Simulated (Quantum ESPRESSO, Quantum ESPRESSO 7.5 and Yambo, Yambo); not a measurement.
# CuCl (Nantokite): G0W0 on several meshes in Yambo

Wanted: mesh dependence of G0W0 for CuCl (Nantokite).

Program: Quantum ESPRESSO 7.5 and Yambo 5.3.0. Level of theory: PBE and many-body steps on it, plane waves. Results are calculated unless marked as measured.

This is a report of a sequence of runs, with most program output left out.

The database entry behind the starting cell differs from later determinations by our own check (0.1 to 0.3 % short, probably kX units), so it need not match the best structure at ambient conditions.

In doubt: a PseudoDojo file used here is known to give poor structures and forces, which bears on pressures, cells, forces and phonons.

**1. The structure**

Symmetry: F-43m, No. 216, cubic system. Conventional cell: a = 5.406 Å, b = 5.406 Å, c = 5.406 Å, α = 90.00°, β = 90.00°, γ = 90.00°. Nearest to Cu lie 4 Cl at 2.34 Å. Nearest to Cl lie 4 Cu at 2.34 Å. Farther neighbours and most contacts between anions are not listed.

The cell and positions come from the Crystallography Open Database and are kept as given unless a step says otherwise.

**2. Empty states on the mesh, 2×2×2 mesh, 130 bands**

This step: Quantum ESPRESSO 7.5; DFT, PBE, plane waves, norm-conserving pseudopotentials.

The sums over transitions need many empty states on a uniform mesh; this step solves for them.

Input file pw.in:

```
&control
  calculation = 'nscf'
  prefix = 'x'
  outdir = 'o'
  pseudo_dir = 'pseudo'
/
&system
  ibrav = 0
  nat = 2
  ntyp = 2
  ecutwfc = 84.0
  nbnd = 130
  force_symmorphic = .true.
/
&electrons
  conv_thr = 1e-9
  electron_maxstep = 80
  diago_full_acc = .true.
  diago_thr_init = 5e-6
/
ATOMIC_SPECIES
  Cu 63.546 Cu.upf
  Cl 35.45 Cl.upf
CELL_PARAMETERS angstrom
  -0.0000000000 2.7028500000 2.7028500000
  2.7028500000 -0.0000000000 2.7028500000
  2.7028500000 2.7028500000 -0.0000000000
ATOMIC_POSITIONS crystal
  Cu 0.0000000000 0.0000000000 0.0000000000
  Cl 0.2500000000 0.2500000000 0.2500000000
K_POINTS automatic
  2 2 2 0 0 0
```

On the command line:

```console
OMP_NUM_THREADS=1 mpirun -n 4 pw.x -nk 4 -in pw.in > pw.out
```

The job ended after 5 s (4 MPI ranks of Arm Neoverse V1, shared host; peak memory 0.31 GiB; 20 s of CPU time).

This step gave:

```yaml
gap: 0.5333 eV
k_of_the_valence_top: 0, 0, 0
k_of_the_conduction_bottom: 0, 0, 0
least_direct_gap: 0.5333 eV
k_points_computed: 3
lowest_point_of_the_top_converged_band_above_the_valence_top: 109.2030 eV
```

On this mesh the gap is 0.533 eV.

The density comes from a self-consistent run that is not shown.

**3. Conversion and set-up**

This step: Yambo 5.3.0; conversion and set-up on PBE, plane waves, norm-conserving pseudopotentials.

The states are converted to the many-body program's format and the q mesh is built.

On the command line:

```console
(cd o/x.save; p2y > p2y.log; mv SAVE ../..); yambo > setup.log
```

**4. 2×2×2**

Now the one-shot GW correction: screening in the RPA, then the self-energy of the levels asked for.

This step: G0W0 on PBE, plane waves, norm-conserving pseudopotentials.

Input file gw13.in:

```
HF_and_locXC
gw0
dyson
ppa
em1d
rim_cut
RandQpts= 1000000
RandGvec= 1 RL
EXXRLvcs= 84 Ry
VXCRLvcs= 336 Ry
Chimod= "HARTREE"
% BndsRnXp
 1 | 130 |
%
NGsBlkXp= 15.5 Ry
% LongDrXp
 1 | 1 | 1 |
%
% GbndRnge
 1 | 130 |
%
DysSolver= "n"
ExtendOut
PPAPntXp= 27.21138 eV
% QPkrange
 1 | 1 | 12 | 15 |
%
```

On the command line:

```console
OMP_NUM_THREADS=1 mpirun -n 4 yambo -F gw13.in -J gw13 -C gw13 > gw13.log
```

Numbers from this step:

```yaml
g0w0_gap_on_the_points_computed: 0.5279 eV
starting_gap_on_the_mesh: 0.5333 eV
k_of_the_valence_top: 0, 0, 0
k_of_the_conduction_bottom: 0, 0, 0
least_direct_g0w0_gap_on_the_computed_points: 0.5279 eV
z_at_the_valence_top: 0.7296
z_at_the_conduction_bottom: 0.7977
```

The gap on the mesh goes from 0.53 eV to 0.53 eV, a correction of −0.01 eV.

**5. Empty states on the mesh, 6×6×6 mesh, 130 bands**

This step: Quantum ESPRESSO 7.5; DFT, PBE, plane waves, norm-conserving pseudopotentials.

pw.in, as its differences from that of step 2:

```diff
@@ -31,2 +31,2 @@
 K_POINTS automatic
-  2 2 2 0 0 0
+  6 6 6 0 0 0
```

On the command line:

```console
OMP_NUM_THREADS=1 mpirun -n 4 pw.x -nk 4 -in pw.in > pw.out
```

It took 16 s on 4 MPI ranks; peak memory 0.35 GiB; 65 s of CPU time.

This step gave:

| Property | Result |
| --- | --- |
| gap | 0.5333 eV |
| k of the valence top | 0, 0, 0 |
| k of the conduction bottom | 0, 0, 0 |
| least direct gap | 0.5333 eV |
| k points computed | 16 |
| lowest point of the top converged band, above the valence top | 107.5653 eV |

On this mesh the gap is 0.533 eV.

**6. Conversion and set-up**

This step: Yambo 5.3.0; conversion and set-up on PBE, plane waves, norm-conserving pseudopotentials.

On the command line:

```console
(cd o/x.save; p2y > p2y.log; mv SAVE ../..); yambo > setup.log
```

**7. 6×6×6**

This step: G0W0 on PBE, plane waves, norm-conserving pseudopotentials.

Input file gw14.in:

```
HF_and_locXC
gw0
dyson
ppa
em1d
rim_cut
RandQpts= 1000000
RandGvec= 1 RL
EXXRLvcs= 84 Ry
VXCRLvcs= 336 Ry
Chimod= "HARTREE"
% BndsRnXp
 1 | 130 |
%
NGsBlkXp= 15.5 Ry
% LongDrXp
 1 | 1 | 1 |
%
% GbndRnge
 1 | 130 |
%
DysSolver= "n"
ExtendOut
PPAPntXp= 27.21138 eV
% QPkrange
 1 | 1 | 12 | 15 |
%
```

On the command line:

```console
OMP_NUM_THREADS=1 mpirun -n 4 yambo -F gw14.in -J gw14 -C gw14 > gw14.log
```

This step gave:

- G0W0 gap on the points computed: 1.240 eV
- starting gap on the mesh: 0.5333 eV
- k of the valence top: 0, 0, 0
- k of the conduction bottom: 0, 0, 0
- least direct G0W0 gap on the computed points: 1.240 eV
- Z at the valence top: 0.7482
- Z at the conduction bottom: 0.8212

Against G0W0 in Yambo (2×2×2 mesh, 130 bands, screening to 210.9 eV, Godby-Needs plasmon pole), the gap moves by +0.712 eV.

**8. The runs together**

```
  run   mesh  bands  screening cutoff (eV)  DFT gap (eV)  gap on the mesh (eV)  direct (eV)
2×2×2  2×2×2    130                  210.9         0.533                 0.528        0.528
6×6×6  6×6×6    130                  210.9         0.533                 1.240        1.240
```

**9. Summary of results**

- 2×2×2: 0.528 eV
- 6×6×6: 1.240 eV
- known limits: not at the basis limit; d shell near the gap, gap tends to lie low; coarse k mesh

In words: 6×6×6: +0.712 eV against 2×2×2. Bands and cutoff are finite, so the gap is not at the basis limit. The miss can reach some tenths of an eV and take either sign; the mesh is an error of its own. In the G0W0 runs levels were corrected at 1 k point alone, so a gap called «on the mesh» is the least over those, and an edge elsewhere would be missed. The 2×2×2 mesh is coarse for this cell, which bears on the long-range parts of exchange and screening. A d shell, filled or nearly so, lies near the gap. One-shot GW converges very slowly in bands there, not always from below, and on a semilocal start the gap tends to come out low; starts rich in exact exchange can overshoot instead.

[Paths, hosts, dates, memory and timing lines, banners, echoed tables and standing remarks are left out of the program output.]

[Logs are printed without paths, hosts, clocks, repeated set-up lines and the standing remarks that a program may print on its own settings, such as how far it seeks lower states.]

[Runs of the session that timed out or met a known fault of the program may be left out.]

[Hosts, paths, dates, database ids (printed as entryN), source tags and the programs' standing remarks are cut or masked in the printed files.]
